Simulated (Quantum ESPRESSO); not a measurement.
**SrFeO3: which magnetic order is lowest**

Does SrFeO3 prefer parallel or opposed moments?

Calculated with Quantum ESPRESSO 7.5; PBE with U = 4.5 eV on Fe d (ortho-atomic projectors); plane waves with GBRV 1.5 PBE potentials, no spin-orbit coupling.

The experiments to compare with:

“Neutron diffraction study of spin and charge ordering in SrFeO(3-delta)” (2012, arxiv:1207.0921) reports for SrFeO3, cubic perovskite, by single-crystal neutron diffraction (floating-zone crystal annealed at 5 kbar oxygen, 2 K): moment (ordered Fe4+ moment in helical phase I) 2.96 ± 0.012 μB.

Report form: the programs' logs are mostly left out.

## (1) Set-up

Symmetry: Pm-3m, No. 221, cubic system. Conventional cell: a = 3.829 Å, b = 3.829 Å, c = 3.829 Å, α = 90.00°, β = 90.00°, γ = 90.00°. Nearest to Sr lie 12 O at 2.71 Å. Nearest to Fe lie 6 O at 1.91 Å. O has 2 Fe at 1.91 Å and 4 Sr at 2.71 Å nearest. Farther neighbours and most contacts between anions are not listed.

The cell comes from Materials Project 2023-11-01, a database of computed structures, and need not be the stable phase.

## (2) Run 1, typed as ferro +

The signs are those of the starting moments on the seeded atoms, the atoms that are given a moment.

pw.in

```
&CONTROL
  calculation = 'scf'
  prefix = 'pwscf'
  outdir = './tmp'
  pseudo_dir = './pseudo'
  disk_io = 'nowf'
  tprnfor = .true.
  tstress = .true.
/
&SYSTEM
  ibrav = 0
  celldm(1) = 8
  nat = 5
  ntyp = 3
  ecutwfc = 40
  ecutrho = 280
  nbnd = 33
  occupations = 'smearing'
  smearing = 'fd'
  degauss = 0.00146997
  nspin = 2
  starting_magnetization(1) = 0
  starting_magnetization(2) = 0.25
  starting_magnetization(3) = 0
/
&ELECTRONS
  conv_thr = 1d-08
  electron_maxstep = 150
  mixing_beta = 0.3
/
ATOMIC_SPECIES
Sr     87.6200 sr_pbe_v1.uspp.F.UPF
Fe     55.8450 fe_pbe_v1.5.uspp.F.UPF
O      15.9990 o_pbe_v1.2.uspp.F.UPF
CELL_PARAMETERS alat
   0.9044261814408    0.0000000000000    0.0000000000000
   0.0000000000000    0.9044261814408    0.0000000000000
   0.0000000000000    0.0000000000000    0.9044261814408
ATOMIC_POSITIONS crystal
Sr      0.0000000000    0.0000000000    0.0000000000
Fe      0.5000000000    0.5000000000    0.5000000000
O       0.0000000000    0.5000000000    0.5000000000
O       0.5000000000    0.0000000000    0.5000000000
O       0.5000000000    0.5000000000    0.0000000000
K_POINTS automatic
8 8 8 0 0 0
HUBBARD {ortho-atomic}
U Fe-3d 4.5000
```

Started as:

```sh
$ OMP_NUM_THREADS=1 mpirun -n 4 pw.x -nk 4 -in pw.in > pw.out
```

It took 26 s on 4 MPI ranks of Arm Neoverse V1, shared host; peak memory 0.41 GiB.

Spin moment in the atom's sphere by atom:

```csv
atom,spin moment in the atom's sphere (μB)
Sr1,0.01
Fe2,3.49
O3,0.05
O4,0.05
O5,0.05
```

This step gave:

```
smearing term TS       : 3.07e-4 eV
pressure               : 9.198 GPa
magnetization          : 4 μB
absolute magnetization : 4.271 μB
final state            : ferromagnetic
```

Spin density in the ac plane at fractional y = 0.500, with atoms of Fe and O within 0.2 Å of it.

Values in e/Å³, 14 rows by 14 columns, each cell a mean:
```
 0.0  0.0  0.0  0.0  0.0  0.0  0.0 -0.2  0.0  0.0  0.0  0.0  0.0  0.0
 0.0  0.0  0.0  0.0  0.0  0.0 -0.1 -0.1 -0.1  0.0  0.0  0.0  0.0  0.0
 0.0  0.0  0.0  0.0  0.0  0.0  0.0  0.0  0.0  0.0  0.0  0.0  0.0  0.0
 0.0  0.0  0.0  0.0  0.0  0.1  0.1  0.2  0.1  0.1  0.0  0.0  0.0  0.0
 0.1  0.0  0.0  0.0  0.1  0.4  0.8  1.0  0.7  0.3  0.1  0.0  0.0  0.0
 0.2  0.0  0.0  0.0  0.2  1.2  3.7  4.8  3.0  0.7  0.1  0.0 -0.1  0.0
 0.1 -0.2 -0.1  0.0  0.3  1.8  6.1  8.3  4.8  1.0  0.2  0.0 -0.1 -0.2
 0.2  0.0 -0.1  0.0  0.2  1.5  4.5  6.1  3.7  0.8  0.1  0.0 -0.1  0.0
 0.1  0.0  0.0  0.0  0.1  0.6  1.5  1.8  1.2  0.4  0.1  0.0  0.0  0.0
 0.0  0.0  0.0  0.0  0.0  0.1  0.2  0.3  0.2  0.1  0.0  0.0  0.0  0.0
 0.0  0.0  0.0  0.0  0.0  0.0  0.0  0.0  0.0  0.0  0.0  0.0  0.0  0.0
 0.0  0.0  0.0  0.0  0.0  0.0 -0.1 -0.1  0.0  0.0  0.0  0.0  0.0  0.0
 0.0  0.0  0.0  0.0  0.0  0.0  0.0 -0.2  0.0  0.0  0.0  0.0  0.0  0.0
 0.0  0.0  0.0  0.0  0.0  0.1  0.2  0.1  0.2  0.1  0.0  0.0  0.0  0.0
```
Columns run along a (3.8 Å), rows up along c (3.8 Å). Atoms in or near the plane, at fractional coordinates: Fe at (0.50, 0.50), O at (0.00, 0.50), O at (0.50, 0.00).

Valence density in the ac plane at fractional y = 0.500, with atoms of Fe and O within 0.2 Å of it. It is the smooth field of the valence electrons, not physical close to the nuclei.

Ten steps, logarithmic in the rise over the least value, from '0' (0 e/Å³) to '9' (21 e/Å³), each cell a mean:
```
00013567642100
00012455531000
11001233321001
22111233321112
54322466532234
76423699853356
76534899963357
76433799963356
55322578642245
32211234321123
11111233221011
00012345431000
00012566642100
00013577752100
```
Columns run along a (3.8 Å), rows up along c (3.8 Å). Atoms in or near the plane, at fractional coordinates: Fe at (0.50, 0.50), O at (0.00, 0.50), O at (0.50, 0.00).

## (3) Start 2: antiferro q=(1/2,1/2,1/2) +−

The cell is doubled to 10 atoms to hold this order. The wavevector q is in fractions of the reciprocal vectors of the crystal's primitive cell, as the cells of these inputs are built from it; moments change sign between cells as cos(2π q·R).

pw.in

```
&CONTROL
  calculation = 'scf'
  prefix = 'pwscf'
  outdir = './tmp'
  pseudo_dir = './pseudo'
  disk_io = 'nowf'
  tprnfor = .true.
  tstress = .true.
/
&SYSTEM
  ibrav = 0
  celldm(1) = 8
  nat = 10
  ntyp = 4
  ecutwfc = 40
  ecutrho = 280
  nbnd = 58
  occupations = 'smearing'
  smearing = 'fd'
  degauss = 0.00146997
  nspin = 2
  starting_magnetization(1) = 0
  starting_magnetization(2) = 0.25
  starting_magnetization(3) = -0.25
  starting_magnetization(4) = 0
/
&ELECTRONS
  conv_thr = 2d-08
  electron_maxstep = 150
  mixing_beta = 0.3
/
ATOMIC_SPECIES
Sr     87.6200 sr_pbe_v1.uspp.F.UPF
Fe1    55.8450 fe_pbe_v1.5.uspp.F.UPF
Fe2    55.8450 fe_pbe_v1.5.uspp.F.UPF
O      15.9990 o_pbe_v1.2.uspp.F.UPF
CELL_PARAMETERS alat
   1.8088523628816    0.0000000000000    0.0000000000000
   0.9044261814408    0.9044261814408    0.0000000000000
   0.9044261814408    0.0000000000000    0.9044261814408
ATOMIC_POSITIONS crystal
Sr      0.0000000000    0.0000000000    0.0000000000
Sr      0.5000000000    0.0000000000    0.0000000000
Fe1     0.7500000000    0.5000000000    0.5000000000
Fe2     0.2500000000    0.5000000000    0.5000000000
O       0.5000000000    0.5000000000    0.5000000000
O       0.0000000000    0.5000000000    0.5000000000
O       0.0000000000    0.0000000000    0.5000000000
O       0.5000000000    0.0000000000    0.5000000000
O       0.0000000000    0.5000000000    0.0000000000
O       0.5000000000    0.5000000000    0.0000000000
K_POINTS automatic
4 8 8 0 0 0
HUBBARD {ortho-atomic}
U Fe1-3d 4.5000
U Fe2-3d 4.5000
```

Elapsed: 1.9 min, on 4 MPI ranks; peak memory 0.73 GiB; 7.6 min of CPU time.

Spin moment in the atom's sphere by atom:

```csv
atom,spin moment in the atom's sphere (μB)
Sr1,0.00
Sr2,0.00
Fe3,3.42
Fe4,-3.42
O5,0.00
O6,0.00
O7,0.00
O8,0.00
O9,0.00
O10,0.00
```

Numbers from this step:

| Property | Result |
| --- | --- |
| smearing term TS | 0.01060 eV |
| pressure | 11.10 GPa |
| magnetization | 0 μB |
| absolute magnetization | 7.68 μB |
| final state | antiferromagnetic |

Spin density in the ac plane at fractional y = 0.500, with atoms of Fe and O within 0.2 Å of it.

Values in e/Å³, 8 rows by 16 columns, each cell a mean:
```
 0.0  0.0  0.0  0.0  0.0  0.0  0.0  0.0  0.0  0.0  0.0  0.0  0.0  0.0  0.0  0.0
 0.0  0.0  0.0  0.0  0.0  0.0  0.0  0.0  0.0  0.0  0.0  0.0  0.0  0.0  0.0  0.0
 0.0 -0.1 -0.6 -0.7 -0.2  0.0  0.0  0.0  0.0  0.1  0.6  0.7  0.2  0.0  0.0  0.0
 0.0  0.0 -0.9 -4.8 -4.1 -0.4  0.0  0.0  0.0  0.0  0.9  4.8  4.1  0.4  0.0  0.0
 0.0  0.0  0.0 -1.0 -4.3 -2.2 -0.2  0.0  0.0  0.0  0.0  1.0  4.3  2.2  0.2  0.0
 0.0  0.0  0.0  0.0 -0.2 -0.3 -0.2  0.0  0.0  0.0  0.0  0.0  0.2  0.3  0.2  0.0
 0.0  0.0  0.0  0.0  0.0  0.0  0.0  0.0  0.0  0.0  0.0  0.0  0.0  0.0  0.0  0.0
 0.0  0.0  0.0  0.0  0.0  0.0  0.0  0.0  0.0  0.0  0.0  0.0  0.0  0.0  0.0  0.0
```
Columns run along a (7.7 Å), rows up along c (5.4 Å). Atoms in or near the plane, at fractional coordinates: Fe at (0.75, 0.50), Fe at (0.25, 0.50), O at (0.50, 0.50), O at (0.00, 0.50), O at (0.00, 0.00), O at (0.50, 0.00).

Valence density in the ac plane at fractional y = 0.500, with atoms of Fe and O within 0.2 Å of it. It is the smooth field of the valence electrons, not physical close to the nuclei.

Values in e/Å³, 8 rows by 16 columns, each cell a mean:
```
 5  3  1  0  0  0  0  2  5  3  1  0  0  0  0  2
 1  1  1  0  0  0  0  0  1  1  1  0  0  0  0  0
 1  1  2  3  1  0  1  1  1  1  2  3  1  0  1  1
 4  1  4 19 14  2  2  5  4  1  4 19 14  2  2  5
 5  3  1  4 15 10  1  2  5  3  1  4 15 10  1  2
 1  1  1  0  1  2  1  0  1  1  1  0  1  2  1  0
 0  0  0  0  0  0  1  1  0  0  0  0  0  0  1  1
 4  1  0  0  0  0  2  5  4  1  0  0  0  0  2  5
```
Columns run along a (7.7 Å), rows up along c (5.4 Å). Atoms in or near the plane, at fractional coordinates: Fe at (0.75, 0.50), Fe at (0.25, 0.50), O at (0.50, 0.50), O at (0.00, 0.50), O at (0.00, 0.00), O at (0.50, 0.00).

## (4) Run 3 (antiferro q=(0,1/2,1/2) +−)

The cell is doubled to 10 atoms to hold this order.

pw.in

```
&CONTROL
  calculation = 'scf'
  prefix = 'pwscf'
  outdir = './tmp'
  pseudo_dir = './pseudo'
  disk_io = 'nowf'
  tprnfor = .true.
  tstress = .true.
/
&SYSTEM
  ibrav = 0
  celldm(1) = 8
  nat = 10
  ntyp = 4
  ecutwfc = 40
  ecutrho = 280
  nbnd = 58
  occupations = 'smearing'
  smearing = 'fd'
  degauss = 0.00146997
  nspin = 2
  starting_magnetization(1) = 0
  starting_magnetization(2) = 0.25
  starting_magnetization(3) = -0.25
  starting_magnetization(4) = 0
/
&ELECTRONS
  conv_thr = 2d-08
  electron_maxstep = 150
  mixing_beta = 0.3
/
ATOMIC_SPECIES
Sr     87.6200 sr_pbe_v1.uspp.F.UPF
Fe1    55.8450 fe_pbe_v1.5.uspp.F.UPF
Fe2    55.8450 fe_pbe_v1.5.uspp.F.UPF
O      15.9990 o_pbe_v1.2.uspp.F.UPF
CELL_PARAMETERS alat
   0.9044261814408    0.0000000000000    0.0000000000000
   0.0000000000000    1.8088523628816    0.0000000000000
   0.0000000000000    0.9044261814408    0.9044261814408
ATOMIC_POSITIONS crystal
Sr      0.0000000000    0.0000000000    0.0000000000
Sr      0.0000000000    0.5000000000    0.0000000000
Fe1     0.5000000000    0.0000000000    0.5000000000
Fe2     0.5000000000    0.5000000000    0.5000000000
O       0.0000000000    0.0000000000    0.5000000000
O       0.0000000000    0.5000000000    0.5000000000
O       0.5000000000    0.7500000000    0.5000000000
O       0.5000000000    0.2500000000    0.5000000000
O       0.5000000000    0.2500000000    0.0000000000
O       0.5000000000    0.7500000000    0.0000000000
K_POINTS automatic
8 4 8 0 0 0
HUBBARD {ortho-atomic}
U Fe1-3d 4.5000
U Fe2-3d 4.5000
```

Run time: 3.3 min. Hardware: 4 MPI ranks; peak memory 0.97 GiB.

Spin moment in the atom's sphere by atom:

```csv
atom,spin moment in the atom's sphere (μB)
Sr1,0.00
Sr2,0.00
Fe3,3.42
Fe4,-3.42
O5,0.03
O6,-0.03
O7,0.00
O8,0.00
O9,0.00
O10,0.00
```

This step gave:

- smearing term TS: 0.003740 eV
- pressure: 9.835 GPa
- magnetization: 0 μB
- absolute magnetization: 7.971 μB
- final state: antiferromagnetic

## (5) Run 4, typed as antiferro q=(0,0,1/2) +−

The cell is doubled to 10 atoms to hold this order.

pw.in

```
&CONTROL
  calculation = 'scf'
  prefix = 'pwscf'
  outdir = './tmp'
  pseudo_dir = './pseudo'
  disk_io = 'nowf'
  tprnfor = .true.
  tstress = .true.
/
&SYSTEM
  ibrav = 0
  celldm(1) = 8
  nat = 10
  ntyp = 4
  ecutwfc = 40
  ecutrho = 280
  nbnd = 58
  occupations = 'smearing'
  smearing = 'fd'
  degauss = 0.00146997
  nspin = 2
  starting_magnetization(1) = 0
  starting_magnetization(2) = 0.25
  starting_magnetization(3) = -0.25
  starting_magnetization(4) = 0
/
&ELECTRONS
  conv_thr = 2d-08
  electron_maxstep = 150
  mixing_beta = 0.3
/
ATOMIC_SPECIES
Sr     87.6200 sr_pbe_v1.uspp.F.UPF
Fe1    55.8450 fe_pbe_v1.5.uspp.F.UPF
Fe2    55.8450 fe_pbe_v1.5.uspp.F.UPF
O      15.9990 o_pbe_v1.2.uspp.F.UPF
CELL_PARAMETERS alat
   0.9044261814408    0.0000000000000    0.0000000000000
   0.0000000000000    0.9044261814408    0.0000000000000
   0.0000000000000    0.0000000000000    1.8088523628816
ATOMIC_POSITIONS crystal
Sr      0.0000000000    0.0000000000    0.0000000000
Sr      0.0000000000    0.0000000000    0.5000000000
Fe1     0.5000000000    0.5000000000    0.2500000000
Fe2     0.5000000000    0.5000000000    0.7500000000
O       0.0000000000    0.5000000000    0.2500000000
O       0.0000000000    0.5000000000    0.7500000000
O       0.5000000000    0.0000000000    0.2500000000
O       0.5000000000    0.0000000000    0.7500000000
O       0.5000000000    0.5000000000    0.0000000000
O       0.5000000000    0.5000000000    0.5000000000
K_POINTS automatic
8 8 4 0 0 0
HUBBARD {ortho-atomic}
U Fe1-3d 4.5000
U Fe2-3d 4.5000
```

It took 2.8 min on 4 MPI ranks; peak memory 0.95 GiB; 11 min of CPU time.

Numbers from this step:

```
smearing term TS       : 0.003109 eV
pressure               : 9.153 GPa
magnetization          : 0 μB
absolute magnetization : 8.232 μB
final state            : antiferromagnetic
largest moment         : 3.446 μB
```

## (6) The states side by side

An order is kept where moments of 0.15 μB or more survive with the typed signs; meshes match where a doubled cell samples the same k points as the first cell.

Orders:

```csv
start,final state,typed order kept,energy over the lowest (meV a seeded atom),largest site moment (μB),net moment (μB a cell of the first run),mesh matched,CPU time (s)
ferro +,ferromagnetic,yes,0,3.492,4,yes,101.4
"antiferro q=(1/2,1/2,1/2) +-",antiferromagnetic,yes,388.1,3.417,0.001799,yes,457.8
"antiferro q=(0,1/2,1/2) +-",antiferromagnetic,yes,208.5,3.422,0,yes,783
"antiferro q=(0,0,1/2) +-",antiferromagnetic,yes,100.4,3.446,0,yes,667.3
```

## (7) Occupations of the corrected shells in the lowest state

Occupations of the Hubbard shells:

```csv
block,type,shell,spin,electrons,occupation numbers
2,Fe,3d,up,4.748,0.879 0.879 0.997 0.997 0.997
2,Fe,3d,down,0.9698,0.145 0.145 0.145 0.267 0.267
```

## (8) What came out

| Property | Result |
| --- | --- |
| lowest state found | ferromagnetic (from ferro +) |
| largest site moment | 3.49 μB |
| next state with moments | antiferromagnetic, 100 meV a seeded atom higher |

**Reading.** This is the lowest of 4 collinear or spinless starts, no proof of the ground state. A computed site moment is spin alone and hangs on the region that is counted: the program's spheres do not touch and miss the tail of the moment. Measured moments hold any orbital part as well, and belong to the order of the sample, which need not be the order of this run.

Comparison with the measured values:

| quantity | measured | in the sphere | projected shell |
| --- | --- | --- | --- |
| moment (Fe) (μB) | 2.96 | 3.49 (+18.0 %) | 3.78 (+27.6 %) |

Measured values from arxiv:1207.0921 (2012).

Verdict: For the moment, of the levels listed nearest comes in the sphere (+18.0 %) and farthest projected shell (+27.6 %). No cell relaxation is part of this session.

[Logs and program files are shortened in this print: banners, set-up blocks, solver, clock and traceback lines can be left out without a mark of their own.]

[Logs are printed without paths, hosts, clocks, repeated set-up lines and the standing remarks that a program may print on its own settings, such as how far it seeks lower states.]

[Hosts, paths, dates, database ids (printed as entryN), source tags and the programs' standing remarks are cut or masked in the printed files.]

[Where a cell is said to come from a database of computed structures, the database is the Materials Project.]
